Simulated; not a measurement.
Computed results, one entry a study.

### Te2Pd (P-3m1): Migdal–Eliashberg transition temperature

The structure is trigonal, space group P-3m1 (No. 164). The conventional cell has a = 4.047 Å, b = 4.047 Å, c = 5.059 Å, α = 90.00°, β = 90.00°, γ = 120.00°. Nearest to Te lie 3 Pd at 2.70 Å. Nearest to Pd lie 6 Te at 2.70 Å. Farther neighbours and most contacts between anions are not listed.

```xyz
3
Lattice="4.0474 0.0000 0.0000 -2.0237 3.5052 0.0000 0.0000 0.0000 5.0591" Properties=species:S:1:pos:R:3 pbc="T T T"
Te    0.0000    2.3368    1.3439
Te    2.0237    1.1684    3.7152
Pd    0.0000    0.0000    0.0000
```

```yaml
method: DFT PBEsol, scalar-relativistic, plane waves, PAW
program: unnamed code
settings_of_one_run: cutoff 420 eV, 9×9×6 k-mesh, Methfessel-Paxton occupations, smearing width 0.2 eV, 12×12×8 scattering mesh, 3×3×2 q-mesh
cost: 8 runs, 22 min in all on 8 threads of Arm Neoverse V1, shared host (the runs of this entry)
notes: The program’s warnings: eigensolver not converged and phonon interpolation lacks quadrupole term. The resistivity is not converged: the component that moves most changes by 65 % between the two finest meshes at 300 K. By the run’s own test λ is not converged in the fine mesh: it moves by 1680 % between the two finest. The run’s transport test calls it not converged in the mesh; ρ(300 K) moves by 65 % in the component that moves most. μ* is a typed number, phonons are harmonic, and spin fluctuations are left out; at μ* = 0.13 McMillan’s formula turns 1 % in λ into about 6.0 % in Tc.
meshes: q 3×3×2, k 9×9×6, scattering 12×12×8
coupling_constant_lambda: 0.454
log_mean_phonon_energy_omega_log: 10.9 meV
allen_dynes_tc_at_mu_star_0p1: 1.03 K
allen_dynes_tc_at_mu_star_0p13: 0.551 K
anisotropic_eliashberg_tc_at_mu_star_0p1: 1.1 K
anisotropic_eliashberg_tc_at_mu_star_0p13: 0.618 K
```

In the last run (PBEsol, q 3×3×2, k 9×9×6, scattering 12×12×8), with λ = 0.45 and ħω_log = 10.9 meV, Tc at μ* = 0.13 is 0.54 K by McMillan's formula, 0.55 K by Allen and Dynes's and 0.62 K by the anisotropic Eliashberg equations. Raising μ* from 0.10 to 0.16 lowers the Allen–Dynes value from 1.0 to 0.24 K.

[Logs are printed without paths, hosts, clocks, repeated set-up lines and the standing remarks that a program may print on its own settings, such as how far it seeks lower states.]

[Hosts, paths, dates, database ids (printed as entryN), source tags and the programs' standing remarks are cut or masked in the printed files.]
